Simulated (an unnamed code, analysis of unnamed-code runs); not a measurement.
# A defect in a sheet: V_Cl in monolayer CdCl2, part 2 of 3

Question: what does V_Cl cost in monolayer CdCl2, which spin state does it take, and where do its states lie against the vacuum level? Model: a cell of 27 host atoms with 1 Cl taken out, with vacuum above and below.

unnamed code; plane-wave PAW DFT, PBE; supercells relaxed in a periodic cell with vacuum, the primitive cell and the final single points with the Coulomb interaction cut along the normal.

So far. Step 4 (Band edges against the vacuum level): The band edges were searched for over the zone, on the density of this mesh. The valence top lies 8.03 eV and the conduction bottom 4.14 eV below the vacuum level: a gap of 3.89 eV.

**5. Relaxing the neutral defect**

Level of this step: plane-wave PAW DFT, PBE, fully periodic cell with vacuum; relaxation of a defect in a monolayer at fixed charge, a uniform background where charged (unnamed code).

Atoms start from random displacements, so no symmetry is imposed. The relaxation runs in a plain periodic cell, 17 Å high against 33 Å with the cut-off, with 14 Å between the perfect sheet and its image; that is cheaper, but a defect with a dipole feels the field of its images there. The electron count is odd, and the moment is held at 1 μB.

q0_M1.relax/input.yaml

```yaml
crystal:
  lattice:
    - [11.71922027, 0.0, 0.0]
    - [-5.85961013, 10.14914246, 0.0]
    - [0.0, 0.0, 17.0]
  atoms:
    - { symbol: Cd, position: [0.22222222, 0.11111111, 0.5] }
    - { symbol: Cl, position: [0.33333333, 0.0, 0.41556235] }
    - { symbol: Cl, position: [0.11111111, 0.22222222, 0.58443765] }
    - { symbol: Cd, position: [0.22222222, 0.44444444, 0.5] }
    - { symbol: Cl, position: [0.33333333, 0.33333333, 0.41556235] }
    - { symbol: Cl, position: [0.11111111, 0.55555556, 0.58443765] }
    - { symbol: Cd, position: [0.22222222, 0.77777778, 0.5] }
    - { symbol: Cl, position: [0.33333333, 0.66666667, 0.41556235] }
    - { symbol: Cl, position: [0.11111111, 0.88888889, 0.58443765] }
    - { symbol: Cd, position: [0.55555556, 0.11111111, 0.5] }
    - { symbol: Cl, position: [0.66666667, 0.0, 0.41556235] }
    - { symbol: Cl, position: [0.44444444, 0.22222222, 0.58443765] }
    - { symbol: Cd, position: [0.55555556, 0.44444444, 0.5] }
    - { symbol: Cl, position: [0.66666667, 0.33333333, 0.41556235] }
    - { symbol: Cd, position: [0.55555556, 0.77777778, 0.5] }
    - { symbol: Cl, position: [0.66666667, 0.66666667, 0.41556235] }
    - { symbol: Cl, position: [0.44444444, 0.88888889, 0.58443765] }
    - { symbol: Cd, position: [0.88888889, 0.11111111, 0.5] }
    - { symbol: Cl, position: [1.0, 0.0, 0.41556235] }
    - { symbol: Cl, position: [0.77777778, 0.22222222, 0.58443765] }
    - { symbol: Cd, position: [0.88888889, 0.44444444, 0.5] }
    - { symbol: Cl, position: [1.0, 0.33333333, 0.41556235] }
    - { symbol: Cl, position: [0.77777778, 0.55555556, 0.58443765] }
    - { symbol: Cd, position: [0.88888889, 0.77777778, 0.5] }
    - { symbol: Cl, position: [1.0, 0.66666667, 0.41556235] }
    - { symbol: Cl, position: [0.77777778, 0.88888889, 0.58443765] }
basis:
  ecutwfc: 420
  xc_grid: 2
hamiltonian:
  xc: pbe
kpoints:
  mp_grid: { grid: [1, 1, 1] }
magnetization:
  spin_polarized: true
  initial_magnetization: 1
  spin_locking: { lock_magnetization: hard }
scf:
  occupations: { method: fixed }
  max_iter: 80
output:
  forces: true
relax:
  f_tol: 0.02
  max_steps: 80
  random_displacement: { amplitude: 0.08, seed: 5841 }
```

Run with:

```console
$ dft run input.yaml --threads 4 --pin off --max-ram 15073MiB --backend cpu --events-out ev --progress --plain --runs-dir out
```

Numbers of over 12 decimals in the logs are rounded to 6 here.

The log of the run:

```text
[...]
Crystal: 26 atoms, lattice volume = 2021.981 Å³
Basis set: ecut = 420 eV, 39531 PW (Γ), exchange–correlation on 160×160×240 points (8 copies of the dense FFT grid, shifted against one another)
Bands: 180, of which v1, the nominal top of the filled ones, is band 150 counted from 1 (149 counted from 0)
Symmetry: 1 space group operations
k-points: 1
[...]
Starting moments: Σ|m| = 1 μB on 26 of 26 sites
[...]
SCF iter   1: F=—  HF=-92673.828165 eV  |F-HF|=—  |Δ(HF+E_count)|=         —  Δρ=1.02e-2 (↑9.76e-3 ↓1.02e-2)  dr2=1.92e1  dr2_m=2.14e-2  M=1.000 μB ∫|m|=1.002 μB  β_m=0.30  ethr=3.10e-3  ⟨swp⟩=5.0  Hψ=1060  notcnv=0  defer=52
[...]
spin=Collinear: Resta preconditioning applied to the charge; magnetization (m = ρ↑ − ρ↓) channel mixes plain (no charge-response kernel on spin).
SCF iter   2: F=—  HF=-92668.966017 eV  |F-HF|=—  |Δ(HF+E_count)|=    4.86e0  Δρ=5.88e-3 (↑5.45e-3 ↓5.88e-3)  dr2=4.75e0  dr2_m=1.55e-2  M=1.000 μB ∫|m|=1.006 μB  β_m=0.44  ethr=3.10e-3  ⟨swp⟩=3.0  Hψ=515  notcnv=0  defer=55
[...]
SCF iter   8: F=-92667.645593 eV  HF=-92667.645593 eV  |F-HF|=2.09e-7  |Δ(HF+E_count)|=   1.54e-6  Δρ=3.59e-6 (↑3.59e-6 ↓3.38e-6)  dr2=1.51e-6  dr2_m=1.47e-8  M=1.000 μB ∫|m|=1.049 μB  ethr=3.34e-9  ⟨swp⟩=4.0  Hψ=955  notcnv=0
SCF 1 converged in 8 iterations: F = -92667.645593 eV  dr2 = 1.51e-6
[...]
relax step   1: F+E_penalty+E_count = -92667.64559311 eV  Δ(F+E_penalty+E_count) = +0.000e0 eV  max|allowed force component| = 6.171e-1 eV/Å  Δτ_max = 0.0000 Å  (8 SCF iters, dr2 threshold 1.00e-5 eV, accepted)
[...]
relax step   2: F+E_penalty+E_count = -92667.89005466 eV  Δ(F+E_penalty+E_count) = -2.445e-1 eV  max|allowed force component| = 2.147e-1 eV/Å  Δτ_max = 0.1402 Å  (7 SCF iters, dr2 threshold 2.38e-5 eV, accepted)
relax step   3: F+E_penalty+E_count = -92667.98807329 eV  Δ(F+E_penalty+E_count) = -9.802e-2 eV  max|allowed force component| = 3.737e-2 eV/Å  Δτ_max = 0.1403 Å  (7 SCF iters, dr2 threshold 2.88e-6 eV, accepted)
relax step   4: F+E_penalty+E_count = -92667.99054101 eV  Δ(F+E_penalty+E_count) = -2.468e-3 eV  max|allowed force component| = 1.594e-2 eV/Å  Δτ_max = 0.0162 Å  (7 SCF iters, accepted)
relax step   5: F+E_penalty+E_count = -92667.99109113 eV  Δ(F+E_penalty+E_count) = -5.501e-4 eV  max|allowed force component| = 1.224e-2 eV/Å  Δτ_max = 0.0078 Å  (6 SCF iters, accepted)
relax step   6: F+E_penalty+E_count = -92667.99168236 eV  Δ(F+E_penalty+E_count) = -5.912e-4 eV  max|allowed force component| = 9.017e-3 eV/Å  Δτ_max = 0.0165 Å  (7 SCF iters, accepted)
relax step   7: F+E_penalty+E_count = -92667.99208987 eV  Δ(F+E_penalty+E_count) = -4.075e-4 eV  max|allowed force component| = 1.015e-2 eV/Å  Δτ_max = 0.0148 Å  (7 SCF iters, accepted)
relax step   8: F+E_penalty+E_count = -92667.99280520 eV  Δ(F+E_penalty+E_count) = -7.153e-4 eV  max|allowed force component| = 2.057e-2 eV/Å  Δτ_max = 0.0335 Å  (7 SCF iters, accepted)
relax step   9: F+E_penalty+E_count = -92667.99468761 eV  Δ(F+E_penalty+E_count) = -1.882e-3 eV  max|allowed force component| = 2.123e-2 eV/Å  Δτ_max = 0.0568 Å  (7 SCF iters, dr2 threshold 4.23e-7 eV, accepted)
relax step  10: F+E_penalty+E_count = -92667.99041691 eV  Δ(F+E_penalty+E_count) = +4.271e-3 eV  max|allowed force component| = 4.949e-2 eV/Å  Δτ_max = 0.1501 Å  (8 SCF iters, dr2 threshold 4.51e-7 eV, rejected (line search))
relax step  11: F+E_penalty+E_count = -92667.99562642 eV  Δ(F+E_penalty+E_count) = -9.388e-4 eV  max|allowed force component| = 3.164e-2 eV/Å  Δτ_max = 0.0751 Å  (8 SCF iters, accepted)
relax step  12: F+E_penalty+E_count = -92667.99674265 eV  Δ(F+E_penalty+E_count) = -1.116e-3 eV  max|allowed force component| = 1.708e-2 eV/Å  Δτ_max = 0.0376 Å  (7 SCF iters, dr2 threshold 1.00e-6 eV, accepted)
[...]
relax step  13: F+E_penalty+E_count = -92667.99674265 eV  Δ(F+E_penalty+E_count) = -1.382e-9 eV  max|allowed force component| = 1.708e-2 eV/Å  Δτ_max = 0.0000 Å  (2 SCF iters, accepted)
SCF converged after 2 iterations
Magnetization: 1.0000 μB (150.0000 up, 149.0000 down)
Absolute magnetization: 1.0588 μB (∫|ρ↑−ρ↓|, with the PAW one-centre terms)
[...]
Per-site moments (μB) at R_I (Å): [(0.00176506, 1.090360), (0.00246859, 1.097800), (0.00675467, 1.097781), [... 23 left out ...]
Free energy (F): -92667.996743 eV
[...]
Internal energy: -92667.996743 eV  (E = F + TS)
E sigma→0 (E₀):  -92667.996743 eV
Fermi energy:    -1.397852 (↑ -1.397852, ↓ -4.168079) eV
[...]
--- Forces (eV/Å), atoms counted from 1 ---
  atom   1  Cd     0.00161677    -0.00757493     0.00423860
  atom   2  Cl     0.00185408     0.00739422    -0.01186125
  atom   3  Cl     0.00636370     0.00927246     0.00139607
  atom   4  Cd    -0.00268178    -0.00662819     0.00169837
  atom   5  Cl     0.00243204     0.01175480     0.00180604
  atom   6  Cl     0.01450743    -0.00002070     0.00218731
  atom   7  Cd    -0.01245111     0.00828938    -0.00223080
  atom   8  Cl     0.01159320    -0.00813177     0.00405551
  atom   9  Cl    -0.00537983    -0.00373805     0.00873340
  atom  10  Cd     0.00766070    -0.00103606    -0.00438458
  atom  11  Cl     0.00725966    -0.00153346    -0.00301339
  atom  12  Cl    -0.00525305     0.01631104    -0.00480093
  atom  13  Cd    -0.00152704     0.00092741    -0.00000807
  atom  14  Cl    -0.01707704     0.01073709     0.00271220
  atom  15  Cd     0.00687372     0.00114857     0.00243421
  atom  16  Cl    -0.00792422    -0.00467699     0.00723459
  atom  17  Cl     0.01130471    -0.01459350     0.00417009
  atom  18  Cd    -0.01145055     0.00850767    -0.01239871
  atom  19  Cl    -0.00658380    -0.00006676     0.00068648
  atom  20  Cl     0.00467121    -0.00061211     0.01475224
  atom  21  Cd     0.01135362    -0.01262698    -0.00748777
  atom  22  Cl     0.00149785    -0.00234498     0.00243903
  atom  23  Cl    -0.01374141    -0.00272826    -0.00740284
  atom  24  Cd     0.00300683     0.00783385     0.00146769
  atom  25  Cl    -0.00154642    -0.00794701    -0.00365172
  atom  26  Cl    -0.00639623    -0.00791286    -0.00281425
  max |Σ_I F_I| component: 4.25e-5 eV/Å
--- Relaxed structure (13 steps of the walk, 12 accepted, 0 SCFs on fresh bases) ---
  F+E_penalty+E_count = -92667.99674265 eV   max|allowed force component| = 1.708e-2 eV/Å
  atoms:
    - { symbol: Cd, position: [0.223104, 0.109567, 0.501477] }
    - { symbol: Cl, position: [0.334093, -0.003428, 0.417818] }
    - { symbol: Cl, position: [0.113233, 0.227046, 0.583601] }
    - { symbol: Cd, position: [0.211795, 0.434576, 0.487980] }
    - { symbol: Cl, position: [0.326726, 0.326422, 0.412170] }
    - { symbol: Cl, position: [0.116620, 0.549918, 0.581986] }
    - { symbol: Cd, position: [0.224149, 0.775783, 0.502275] }
    - { symbol: Cl, position: [0.336375, 0.661819, 0.414565] }
    - { symbol: Cl, position: [0.113020, 0.887813, 0.586363] }
    - { symbol: Cd, position: [0.554592, 0.113039, 0.503595] }
    - { symbol: Cl, position: [0.668064, 0.005916, 0.414975] }
    - { symbol: Cl, position: [0.439699, 0.219715, 0.587814] }
    - { symbol: Cd, position: [0.548466, 0.455292, 0.506355] }
    - { symbol: Cl, position: [0.662144, 0.336329, 0.421929] }
    - { symbol: Cd, position: [0.562855, 0.779561, 0.491487] }
    - { symbol: Cl, position: [0.678283, 0.674843, 0.410152] }
    - { symbol: Cl, position: [0.447789, 0.880945, 0.582864] }
    - { symbol: Cd, position: [0.887165, 0.109508, 0.502292] }
    - { symbol: Cl, position: [1.001258, 0.000759, 0.417885] }
    - { symbol: Cl, position: [0.777469, 0.221371, 0.587217] }
    - { symbol: Cd, position: [0.884744, 0.444368, 0.502891] }
    - { symbol: Cl, position: [0.987442, 0.327827, 0.412607] }
    - { symbol: Cl, position: [0.782169, 0.560997, 0.588127] }
    - { symbol: Cd, position: [0.892136, 0.777561, 0.500777] }
    - { symbol: Cl, position: [1.004187, 0.665801, 0.417321] }
    - { symbol: Cl, position: [0.774446, 0.885158, 0.584683] }
```

It took 2.7 min on 4 threads of Arm Neoverse V2, shared host; peak memory 2.3 GiB.

In the next tables energies count from the displaced start, and moves from the positions in the input.

Relaxation path:

| step | energy less that of the first step (eV) | largest force component (eV/Å) |
| --- | --- | --- |
| 1 | 0.0000 | 0.6171 |
| 2 | -0.2445 | 0.2147 |
| 3 | -0.3425 | 0.0374 |
| 4 | -0.3449 | 0.0159 |
| 5 | -0.3455 | 0.0122 |
| 6 | -0.3461 | 0.0090 |
| 7 | -0.3465 | 0.0101 |
| 8 | -0.3472 | 0.0206 |
| 9 | -0.3491 | 0.0212 |
| 10 | -0.3448 | 0.0495 |
| 11 | -0.3500 | 0.0316 |
| 12 | -0.3512 | 0.0171 |
| 13 | -0.3512 | 0.0171 |

Relaxation step 10 was tried and not accepted.

The atoms that moved most (Å, from the sites as typed, ahead of the random displacement, the mean shift of all atoms taken out):

| atom | dx | dy | dz | length |
| --- | --- | --- | --- | --- |
| Cd4 | -0.066 | -0.094 | -0.208 | 0.238 |
| Cd13 | -0.149 | 0.116 | 0.104 | 0.216 |
| Cd15 | 0.073 | 0.024 | -0.148 | 0.167 |
| Cl16 | 0.086 | 0.089 | -0.096 | 0.157 |
| Cl22 | -0.117 | -0.050 | -0.054 | 0.138 |
| Cl14 | -0.073 | 0.037 | 0.105 | 0.132 |
| Cl6 | 0.096 | -0.051 | -0.045 | 0.117 |
| Cl17 | 0.084 | -0.074 | -0.030 | 0.116 |

The relaxed structure:

```xyz
26
Lattice="11.7192 0.0000 0.0000 -5.8596 10.1491 0.0000 0.0000 0.0000 17.0000" Properties=species:S:1:pos:R:3
Cd    1.9726    1.1120    8.5251
Cl    3.9354   -0.0348    7.1029
Cl   -0.0034    2.3043    9.9212
Cd   -0.0644    4.4106    8.2957
Cl    1.9163    3.3129    7.0069
Cl   -1.8556    5.5812    9.8938
Cd   -1.9189    7.8735    8.5387
Cl    0.0641    6.7169    7.0476
Cl   -3.8777    9.0105    9.9682
Cd    5.8370    1.1472    8.5611
Cl    7.7945    0.0600    7.0546
Cl    3.8655    2.2299    9.9928
Cd    3.7598    4.6208    8.6080
Cl    5.7891    3.4135    7.1728
Cd    2.0283    7.9119    8.3553
Cl    3.9946    6.8491    6.9726
Cl    0.0857    8.9408    9.9087
Cd    9.7552    1.1114    8.5390
Cl   11.7295    0.0077    7.1040
Cl    7.8142    2.2467    9.9827
Cd    7.7647    4.5100    8.5492
Cl    9.6511    3.3272    7.0143
Cl    5.8792    5.6936    9.9982
Cd    5.8989    7.8916    8.5132
Cl    7.8670    6.7573    7.0945
Cl    3.8892    8.9836    9.9396
```

The atoms nearest to the centre after the run:

| atom | distance (Å) |
| --- | --- |
| Cd13 | 2.462 |
| Cd15 | 2.770 |
| Cd4 | 2.875 |
| Cl8 | 3.615 |
| Cl5 | 3.740 |
| Cl17 | 3.794 |
| Cl16 | 3.796 |
| Cl6 | 3.809 |
| Cl26 | 3.865 |
| Cl3 | 3.866 |

With the common shift of the atoms taken out, the largest displacement is 0.24 Å, and the sheet with its defect is 0.15 Å thicker than the perfect one.

[end of part 2 of 3]

[Logs are printed without paths, hosts, clocks, repeated set-up lines and the standing remarks that a program may print on its own settings, such as how far it seeks lower states.]

[Hosts, paths, dates, database ids (printed as entryN), source tags and the programs' standing remarks are cut or masked in the printed files.]

[Maps of the electrostatic potential energy from the unnamed code leave out the sawtooth potential of an applied field or a dipole correction, so their vacuum need not be flat.]
